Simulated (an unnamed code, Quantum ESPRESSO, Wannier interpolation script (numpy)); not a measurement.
# InPd: spin Hall conductivity from Wannier functions

Wanted: a Wannier model of InPd with spin–orbit coupling and its spin Hall conductivity.

Program: the unnamed code. Level of theory: PBE, plane waves, spinors with spin–orbit coupling; Wannier interpolation. Results are calculated unless marked as measured.

## (1) Starting point

It takes space group Pm-3m (No. 221, cubic). The conventional cell has a = 3.272 Å, b = 3.272 Å, c = 3.272 Å, α = 90.00°, β = 90.00°, γ = 90.00°. Nearest to In lie 8 Pd at 2.83 Å. Nearest to Pd lie 8 In at 2.83 Å. Farther neighbours are not listed.

The cell is taken from the Materials Project. The cell comes from a database of computed structures and need not be a phase that has been made.

## (2) Self-consistent run

Without spin–orbit coupling the spin Hall conductivity of a non-magnetic crystal vanishes, so the run uses two-component states. It also sets the energy scale for the windows of the Wannier step. A path through the zone is solved too, as a test for the model.

File input.yaml:

```yaml
crystal:
  lattice:
    - [3.27188478, 0.0, 0.0]
    - [0.0, 3.27188478, 0.0]
    - [0.0, 0.0, 3.27188478]
  atoms:
    - { symbol: In, position: [0.0, 0.0, 0.0] }
    - { symbol: Pd, position: [0.5, 0.5, 0.5] }
kpoints:
  mp_grid: { grid: [7, 7, 7] }
  band_path:
    path:
      - [0.0, 0.0, 0.0]
      - [0.0, 0.5, 0.0]
      - [0.5, 0.5, 0.0]
      - [0.0, 0.0, 0.0]
      - [0.5, 0.5, 0.5]
      - [0.0, 0.5, 0.0]
    npoints: 15
scf:
  occupations: { method: fermi_dirac, width: 0.05 }
  n_extra_bands: 15
  max_iter: 120
  lower_state_search: "off"
hamiltonian:
  xc: pbe
  pseudopotentials: { kind: nc_fr }
magnetization:
  noncollinear: true
  spin_orbit: true
basis:
  ecutwfc: 890.0
output:
  write_bands: true
  eigenvalues: true
checkpoint:
  write: ck
```

The run is started by

```console
$ dft run input.yaml --threads 4 --pin off --max-ram 9216MiB --backend cpu --events-out ev --progress --plain --runs-dir out
```

Numbers of over 12 decimals in the logs are rounded to 6 here.

Log:

```text
Warning: basis.ecutwfc = 890 eV is below the records' recommended 1115.666836 eV, and the density's cutoff is lower with it unless basis.ecutrho_ratio is high enough to keep the records' density cutoff: compare with a run at a higher cutoff
scf.n_extra_bands = 15 over 31 filled bands (N_el = 31.0): the run solves 46 bands
Engine: dft, aarch64-unknown-linux-gnu
Pseudopotentials: kind: nc_fr
Pseudopotential: In, nc_fr, valence charge 13, recommended cutoff 952.398519 eV (normal), In.nc_fr.paw (PseudoDojo's, or run here from an input of PseudoDojo's: the run reads no file of this project's for it)
Pseudopotential: Pd, nc_fr, valence charge 18, recommended cutoff 1115.666836 eV (normal), Pd.nc_fr.paw (PseudoDojo's, or run here from an input of PseudoDojo's: the run reads no file of this project's for it)
Functional definition: PBE
  parameter kappa = 0.804
  parameter beta = 0.066725
  exchange = pbe_x(kappa = kappa, mu = beta*pi^2/3)
  correlation = pbe_c(beta = beta)
non-collinear run that drives no moment, with spin-orbit: no starting moment large enough to seed its density (crystal.atoms[].spin), no starting occupations that ask for one, no magnetisation constraint and no magnetic field, so the semilocal B_xc is pinned to zero
Crystal: 2 atoms, lattice volume = 35.026 Å³
Basis set: ecut = 890 eV, 2103 PW (Γ)
Bands: 46, of which v1, the nominal top of the filled ones, is band 31 counted from 1 (30 counted from 0)
Symmetry: 48 space group operations + 48 with time reversal
Magnetic group: BNS 221.93 (UNI 1595), of the structure as read, at distance tolerance 3.3e-5 Å
k-points: 20 of 343
Projection manifold: j_resolved (fully-relativistic pseudo-atomic orbitals)
Non-local potential: In, projectors of the file, l = 0: 2, l = 1: 4, l = 2: 4
Non-local potential: Pd, projectors of the file, l = 0: 2, l = 1: 4, l = 2: 4
Initial density: superposition of atomic densities (chi_scale 0.1, normalization cell, long waves kept (reshape's long-wave potential 0.00 eV rms))
Initial wavefunctions: pseudopotential atomic-orbital guess
Functional: x = pbe(κ = 0.804, μ = 0.219515), c = pbe(β = 0.066725)
SCF iter   1: F=—  HF=-5498.137580 eV  |F-HF|=—  |Δ(HF+E_count)|=         —  Δρ=1.96e-1  dr2=1.82e1  dr2_m=0.00e0 (ungated)  ethr=3.10e-3  |M|=0.00e0 ∫|m|=0.00e0 μB  |m|>n=0.0e0 m-floor=0.0e0 τ_xc=0.0e0  β_m=0.30  ⟨swp⟩=11.2  Hψ=3152  notcnv=0  defer=58
preconditioner: auto → none  [metal: Δε(μ)=0.066 eV  Ē_g=17.411 eV  σ=0.050 eV  W_gap=0.31  n_scr=6 (ndim 8)  ℏωp=30.1 eV  f_vac=0.000  D(μ)=2.73/eV (n_scr^D=26)  sad-step TF]
SCF iter   2: F=—  HF=-5495.339265 eV  |F-HF|=—  |Δ(HF+E_count)|=    2.80e0  Δρ=7.02e-2  dr2=2.50e0  dr2_m=0.00e0 (ungated)  ethr=3.10e-3  |M|=0.00e0 ∫|m|=0.00e0 μB  |m|>n=0.0e0 m-floor=0.0e0 τ_xc=0.0e0  β_m=0.38  ⟨swp⟩=3.3  Hψ=961  notcnv=0  defer=170
SCF iter   3: F=—  HF=-5494.867163 eV  |F-HF|=—  |Δ(HF+E_count)|=   4.72e-1  Δρ=2.12e-2  dr2=9.65e-2  dr2_m=0.00e0 (ungated)  ethr=3.10e-3  |M|=0.00e0 ∫|m|=0.00e0 μB  |m|>n=0.0e0 m-floor=0.0e0 τ_xc=0.0e0  β_m=0.68  ⟨swp⟩=2.6  Hψ=657  notcnv=0  defer=178
SCF iter   4: F=—  HF=-5494.859715 eV  |F-HF|=—  |Δ(HF+E_count)|=   7.45e-3  Δρ=8.74e-3  dr2=4.53e-2  dr2_m=0.00e0 (ungated)  ethr=3.11e-4  |M|=0.00e0 ∫|m|=0.00e0 μB  |m|>n=0.0e0 m-floor=0.0e0 τ_xc=0.0e0  β_m=0.53  ⟨swp⟩=3.5  Hψ=860  notcnv=0  defer=178
SCF iter   5: F=—  HF=-5494.850350 eV  |F-HF|=—  |Δ(HF+E_count)|=   9.36e-3  Δρ=3.70e-3  dr2=7.44e-3  dr2_m=0.00e0 (ungated)  ethr=1.46e-4  |M|=0.00e0 ∫|m|=0.00e0 μB  |m|>n=0.0e0 m-floor=0.0e0 τ_xc=0.0e0  β_m=0.77  ⟨swp⟩=1.9  Hψ=454  notcnv=0  defer=178
SCF iter   6: F=—  HF=-5494.848829 eV  |F-HF|=—  |Δ(HF+E_count)|=   1.52e-3  Δρ=5.17e-4  dr2=1.12e-4  dr2_m=0.00e0 (ungated)  ethr=2.40e-5  |M|=0.00e0 ∫|m|=0.00e0 μB  |m|>n=0.0e0 m-floor=0.0e0 τ_xc=0.0e0  β_m=0.76  ⟨swp⟩=2.4  Hψ=557  notcnv=0  defer=178
SCF iter   7: F=—  HF=-5494.848817 eV  |F-HF|=—  |Δ(HF+E_count)|=   1.25e-5  Δρ=6.92e-5  dr2=7.64e-7  dr2_m=0.00e0 (ungated)  ethr=3.62e-7  |M|=0.00e0 ∫|m|=0.00e0 μB  |m|>n=0.0e0 m-floor=0.0e0 τ_xc=0.0e0  β_m=0.88  ⟨swp⟩=4.2  Hψ=907  notcnv=0  defer=178
SCF iter   8: F=—  HF=-5494.849040 eV  |F-HF|=—  |Δ(HF+E_count)|=   2.23e-4  Δρ=2.25e-5  dr2=1.27e-7  dr2_m=0.00e0 (ungated)  ethr=3.23e-10  |M|=0.00e0 ∫|m|=0.00e0 μB  |m|>n=0.0e0 m-floor=0.0e0 τ_xc=0.0e0  β_m=0.79  ⟨swp⟩=21.4  Hψ=3893  notcnv=0
SCF iter   9: F=-5494.849040 eV  HF=-5494.849040 eV  |F-HF|=6.67e-9  |Δ(HF+E_count)|=   3.86e-8  Δρ=5.49e-6  dr2=7.38e-9  dr2_m=0.00e0 (ungated)  ethr=3.23e-10  |M|=0.00e0 ∫|m|=0.00e0 μB  |m|>n=0.0e0 m-floor=0.0e0 τ_xc=0.0e0  ⟨swp⟩=2.5  Hψ=856  notcnv=0
SCF 1 converged in 9 iterations: F = -5494.849040 eV  dr2 = 7.38e-9
NSCF: frozen V_eff on 76 k-points
SCF converged after 9 iterations
Magnetization: |M| = 0.0000 μB,  M = (+0.0000, +0.0000, +0.0000) μB
Absolute magnetization: 0.0000 μB (∫|m|)
  site 0: m = (+0.0000, +0.0000, +0.0000) μB, |m| = 0.0000 μB  (R = 1.17 Å)
  site 1: m = (+0.0000, +0.0000, +0.0000) μB, |m| = 0.0000 μB  (R = 1.17 Å)
Free energy (F): -5494.849040 eV
Harris-Foulkes:  -5494.849040 eV  (|F-HF|=6.67e-9)
Internal energy: -5494.841488 eV  (E = F + TS)
E sigma→0 (E₀):  -5494.845264 eV
Entropy (-TS):   -0.007552 eV (-3.776 meV/atom)
Fermi energy:    17.198367 eV
--- Per-component energies (eV) ---
  E_band       = -138.245124
  E_kinetic    = 2383.921844
  E_local      = -3605.115655  (includes V_loc(G=0)·N_el)
  E_nonlocal   = -370.000458
  E_hartree    = 1123.748610
  E_xc         = -1123.480820
  E_vxc        = -794.547234  (∫ρ·V_xc dr)
  E_ewald      = -3903.915009
  E_smearing   = -0.007552  (= −TS)
  E_closure    = 0.000000  (closes the sum)
  Σ components = -5494.849040   (vs F -5494.849040, Δ=0.00e0)
--- Band table (eV; the first three rows and the last of 20) ---
  k-point 0: bands = [... 27 lower, 14.6158, 14.8929, 14.8929, 20.7316, 20.7316, 21.4737, 21.4737, 21.4737, ... 11 higher]
  k-point 1: bands = [... 27 lower, 14.4992, 14.7759, 14.7759, 19.3531, 19.3531, 21.6305, 21.6305, 22.1013, ... 11 higher]
  k-point 2: bands = [... 27 lower, 14.1313, 14.6936, 14.6936, 16.9527, 16.9527, 23.2238, 23.2238, 23.7318, ... 11 higher]
  k-point 19: bands = [... 27 lower, 15.1537, 17.1945, 17.1945, 18.6105, 18.6105, 20.0252, 20.0252, 20.1827, ... 11 higher]
```

Wall time 15 s (4 threads of Arm Neoverse V1, shared host); peak memory 0.78 GiB.

Numbers from this step:

```yaml
fermi_energy: 17.20 eV
```

The run, held to time reversal, converged; its Fermi energy lies at 17.20 eV on this program's zero.

The cutoff lies under the one recommended for these potentials, to save time; total energies need not be converged at it.

## (3) Wannier functions

Hall sums need up to millions of k-points, far too many to solve directly. Wannier functions carry the Hamiltonian from a coarse mesh to any point. States in the frozen window are kept exactly on the mesh, and the wide outer window gives the s and p orbitals states to project on.

Trial orbitals: In 5s, In 5p, Pd 5s, Pd 5p and Pd 4d (26 spinor functions). The windows are counted from the Fermi energy of the run before: outer to 36.9 eV above it, frozen to 3.0 eV.

input.yaml, the sections that differ from step 2:

```yaml
kpoints:
  mp_grid: { grid: [7, 7, 7] }
checkpoint:
  read: ck
  post_process_only: true
output:
  wannier:
    kmesh: [4, 4, 4]
    projections:
      - { species: In, l: s, shell: 5 }
      - { species: In, l: p, shell: 5 }
      - { species: Pd, l: s, shell: 5 }
      - { species: Pd, l: p, shell: 5 }
      - { species: Pd, l: d, shell: 4 }
    seedname: w
    disentanglement: { window: [6.77, 54.09], frozen_window: [6.77, 20.2] }
# crystal, scf, hamiltonian, magnetization, basis: as in step 2
```

Log:

```text
[...]
Pd: the file doesn't list 5s, so it is added from the neutral free atom
Pd: the file doesn't list 5p, so it is added from the neutral free atom
[...]
Crystal: 2 atoms, lattice volume = 35.026 Å³
Basis set: ecut = 890 eV, 2103 PW (Γ)
Bands: 46, of which v1, the nominal top of the filled ones, is band 31 counted from 1 (30 counted from 0)
Symmetry: 48 space group operations + 48 with time reversal
[...]
k-points: 20 of 343
Projection manifold: j_resolved (fully-relativistic pseudo-atomic orbitals)
[...]
Stability of the state it starts from, as read at its close in the noncollinear treatment: not read negative (Ritz values of 1 − χ₀K, real part plus size of imaginary part, from 0.87 to 1.2, by its mixing steps under the symmetry group of the SCF that read it)
[...]
NSCF: frozen V_eff on 20 k-points
SCF 1: post-processed at a frozen density
[...]
WARN: eigensolver did not converge in 5 slots of this pass, the one above among them; of largest residual over every band (k=10): 2 band(s) unlocked (lowest unlocked band 44, counted from 0; max residual 8.01e-2 eV among the unlocked bands, 8.01e-2 eV over every band); of lowest unlocked band (k=7): band 42
the Wannier pass solved 12 of the 64 points of its mesh, and has the states at the others by symmetry: states obtained by the crystal's operations at points that were solved too leave a residual of 5.52e-13 eV (read by the count's bands and the next), within 5.56e-6 eV
[...]
post-processed at a frozen density (a non-self-consistent diagonalisation pass)
Frozen density: held to its close (this run's Kohn–Sham map moves it by 0.963 times the closing residual that it is held to, a close tighter than 2.5e-8 e/Å³ being held as that figure; up to 4 times is held)
Magnetization: |M| = 0.0000 μB,  M = (+0.0000, +0.0000, +0.0000) μB
Absolute magnetization: 0.0000 μB (∫|m|)
  site 0: m = (+0.0000, +0.0000, +0.0000) μB, |m| = 0.0000 μB  (R = 1.17 Å)
  site 1: m = (+0.0000, +0.0000, +0.0000) μB, |m| = 0.0000 μB  (R = 1.17 Å)
Free energy (F): -5494.849040 eV
[...]
Internal energy: -5494.841488 eV  (E = F + TS)
E sigma→0 (E₀):  -5494.845264 eV
Entropy (-TS):   -0.007552 eV (-3.776 meV/atom)
Fermi energy:    17.198367 eV
[...]
--- Band table (eV; the first three rows and the last of 20) ---
  k-point 0: bands = [... 27 lower, 14.6158, 14.8929, 14.8929, 20.7316, 20.7316, 21.4737, 21.4737, 21.4737, ... 11 higher]
  k-point 1: bands = [... 27 lower, 14.4992, 14.7759, 14.7759, 19.3531, 19.3531, 21.6305, 21.6305, 22.1013, ... 11 higher]
  k-point 2: bands = [... 27 lower, 14.1313, 14.6936, 14.6936, 16.9527, 16.9527, 23.2238, 23.2238, 23.7318, ... 11 higher]
  k-point 19: bands = [... 27 lower, 15.1537, 17.1945, 17.1945, 18.6105, 18.6105, 20.0252, 20.0252, 20.1827, ... 11 higher]
```

It took 29 s on 4 threads; peak memory 0.88 GiB; 1.8 min of CPU time.

The run warns that some states missed the solver's threshold; the test on the path below shows whether that reached the model.

The run wrote the overlaps, projections and energies for the next step.

## (4) Sums over the zone

Now the model is summed over the zone. Several meshes show the convergence; the finer ones use the symmetry of the state to skip equivalent points.

A script picks the subspace from the projections, lowers the spread by a short descent, and takes spin and orbital operators from the orthonormalised projections. Pairs of states closer than 0.02 eV are damped in the spin and orbital sums (the key broadening serves the optics alone). Meshes are rounded to multiples of the Wannier mesh, and the results are averaged over the point group, which imposes its zeros and equalities. The tops of the windows are set anew from the energies on the Wannier mesh. 

File berry.in:

```
seed = w
model = projections
fermi_energy = 17.19837
temperature = 300
threads = 4
electrons = 13
meshes = 32 32 32  64 64 64  96 96 96
reduce_mesh = true
outer_window = 6.77 53.75
frozen_window = 6.77 20.20
subspace_iterations = 15
spread_steps = 150
start = atomic
broadening = 0.1
bands_file = bands.tsv
path = 0 0 0  0 0.5 0  0.5 0.5 0  0 0 0  0.5 0.5 0.5  0 0.5 0
check_window = 1.5
```

The run is started by

```console
$ python berry.py berry.in
```

Log:

```text
Wannier interpolation of Berry-phase quantities

 bands 88, functions 26, k-points 64 (4 4 4), neighbours 6
 states in the outer window: 56 to 66; frozen: 12 to 18
 subspace: Omega_I = 22.6060 A^2 after 15 iterations; least singular value of the projections 6.72e-02; spread descent 28 steps; share on the trial orbitals 0.9825
 total spread 37.0777 A^2
   n      centre (A)                     spread (A^2)
   1    0.0000    0.0000    0.0000     1.6010
   2    0.0000    0.0000    0.0000     1.6010
   3    0.0000    0.0000    0.0000     1.7049
   4    0.0000    0.0000    0.0000     1.7049
   5    0.0000    0.0000    0.0000     1.7050
   6    0.0000    0.0000    0.0000     1.7050
[...]
sums are averaged over 96 operations of the point group (48 with time reversal)
 Fermi level of the model for 13 electrons at 300 K: 16.9631 eV (-235 meV from the typed one)

 bands on the path within 1.5 eV of the Fermi level: miss against the run's own, r.m.s. 44.5 meV, largest 165 meV (230 levels)
 model ready after 6 s

 anomalous Hall conductivity at the Fermi level (S/cm)
   mesh            T = 0: yz          zx          xy    |  T: yz          zx          xy       seconds   points summed
   32   32   32          0.0         0.0         0.0  |         0.0         0.0         0.0      10.6     32768
   64   64   64          0.0         0.0         0.0  |         0.0         0.0         0.0       3.6     10560
   96   96   96          0.0         0.0         0.0  |         0.0         0.0         0.0       9.6     29120
 mesh 32 32 32: spin Hall z:xy x:yz y:zx      30.5      30.5      30.5; orbital     425.7     425.7     425.7; Nernst   0.000   0.000   0.000
 mesh 64 64 64: spin Hall z:xy x:yz y:zx      28.9      28.9      28.9; orbital     424.6     424.6     424.6; Nernst   0.000   0.000   0.000
 mesh 96 96 96: spin Hall z:xy x:yz y:zx      35.9      35.9      35.9; orbital     394.6     394.6     394.6; Nernst   0.000   0.000   0.000
 largest part removed by the averaging on the shifted mesh 32 32 32 (noise of model and mesh): ahc 0, shc 27, ohc 151

 at the Fermi level, T = 300 K: states below 13.000, density of states 0.717 /eV a cell
[...]
plasma energies xx yy zz (eV):    7.477    7.477    7.477
[...]
spin Hall conductivity ((hbar/e) S/cm); rows current, columns field
   x         0.0        0.0        0.0
             0.0        0.0       35.9
             0.0      -35.9        0.0
   y         0.0        0.0      -35.9
             0.0        0.0        0.0
            35.9        0.0        0.0
   z         0.0       35.9        0.0
           -35.9        0.0        0.0
             0.0        0.0        0.0
 orbital (atom-centred) Hall conductivity ((hbar/e) S/cm); rows current, columns field
   x         0.0        0.0        0.0
             0.0        0.0      394.6
             0.0     -394.6        0.0
   y         0.0        0.0     -394.6
             0.0        0.0        0.0
           394.6        0.0        0.0
   z         0.0      394.6        0.0
          -394.6        0.0        0.0
             0.0        0.0        0.0
[...]
done after 30 s
```

Run time: 30 s. Hardware: 4 threads; peak memory 0.28 GiB; 1.8 min of CPU time.

Counting electrons on the dense mesh moves the Fermi energy by -235 meV from the typed one; the mesh and smearing of the self-consistent run and the miss of the model all enter. All sums of the script use the moved value.

The model follows the run's bands within 1.5 eV of the Fermi energy to 45 meV r.m.s. and 165 meV at worst, inside the 50 and 400 meV that were set as limits.

Wannier model against the run's bands. The electronic bands at the labelled points (eV, zero at the Fermi level of the self-consistent run; # counts the bands kept):

```tsv
point	#7	#8	#11	#12	#13	#14	#15	#16
Γ	-2.58	-2.58	-2.31	-2.31	4.20	4.20	5.00	5.00
0.53 of the way	-3.19	-3.19	-2.50	-2.50	0.01	0.01	6.86	6.86
X	-3.61	-3.61	-2.54	-2.54	-1.32	-1.32	10.50	10.50
0.53 of the way	-3.25	-3.25	-2.71	-2.71	-1.36	-1.36	4.20	4.20
M	-2.85	-2.85	-2.50	-2.50	-1.92	-1.92	1.25	1.25
0.53 of the way	-3.42	-3.42	-2.67	-2.67	1.24	1.24	2.08	2.08
Γ	-2.58	-2.58	-2.31	-2.31	4.20	4.20	5.00	5.00
0.47 of the way	-3.38	-3.38	-2.97	-2.97	2.46	2.46	2.64	2.64
R	-1.89	-1.89	-0.28	-0.28	3.71	3.71	3.71	3.71
0.53 of the way	-3.30	-3.30	-1.73	-1.73	-1.01	-1.01	4.04	4.04
X	-3.61	-3.61	-2.54	-2.54	-1.32	-1.32	10.50	10.50
```

The same for DFT:

```tsv
point	#7	#8	#11	#12	#13	#14	#15	#16
Γ	-2.58	-2.58	-2.31	-2.31	3.53	3.53	4.28	4.28
X	-3.61	-3.61	-2.54	-2.54	-1.32	-1.32	9.00	9.00
M	-2.85	-2.85	-2.50	-2.50	-1.92	-1.92	1.25	1.25
Γ	-2.58	-2.58	-2.31	-2.31	3.53	3.53	4.28	4.28
R	-1.89	-1.89	-0.28	-0.28	3.33	3.33	3.69	3.69
X	-3.61	-3.61	-2.54	-2.54	-1.32	-1.32	9.00	9.00
```

On the meshes from coarse to fine the spin Hall component z:xy at 300 K reads 30, 29 and 36 (hbar/e) S/cm. The last step changes it by about 19 %, so the sum is not converged.

T = 300 K, mesh [96, 96, 96]. Table of spin Hall conductivity, z:xy = x:yz = y:zx by shift of the Fermi energy, zero at the neutral filling:

```tsv
shift of the Fermi energy (eV)	spin Hall conductivity, z:xy = x:yz = y:zx ((hbar/e) S/cm)
-1.50	308
-1.40	281
-1.35	270
-1.25	247
-1.20	238
-1.10	219
-1.00	197
-0.95	186
-0.85	168
-0.75	149
-0.70	137
-0.60	121
-0.55	110
-0.45	93.9
-0.35	78.3
-0.30	68.8
-0.20	55.3
-0.10	43.6
-0.05	39.2
0.00	35.9
0.05	35
0.10	33.9
0.20	35.9
0.30	38.6
0.35	45.3
0.45	49.6
0.55	65.9
0.60	68.2
0.70	107
0.75	124
0.85	127
0.95	140
1.00	147
1.10	212
1.20	287
1.25	312
1.35	287
1.40	265
1.50	212
```

(Continued in part 2 of 2.)

[Logs and program files are shortened in this print: banners, set-up blocks, solver, clock and traceback lines can be left out without a mark of their own.]

[Logs are printed without paths, hosts, clocks, repeated set-up lines and the standing remarks that a program may print on its own settings, such as how far it seeks lower states.]

[Hosts, paths, dates, database ids (printed as entryN), source tags and the programs' standing remarks are cut or masked in the printed files.]

[Where a cell is said to come from a database of computed structures, the database is the Materials Project.]

[Lattice constants of own cells that a recipe calls measured were typed without a cited source.]

[This study's Quantum ESPRESSO runs used version 7.5.]
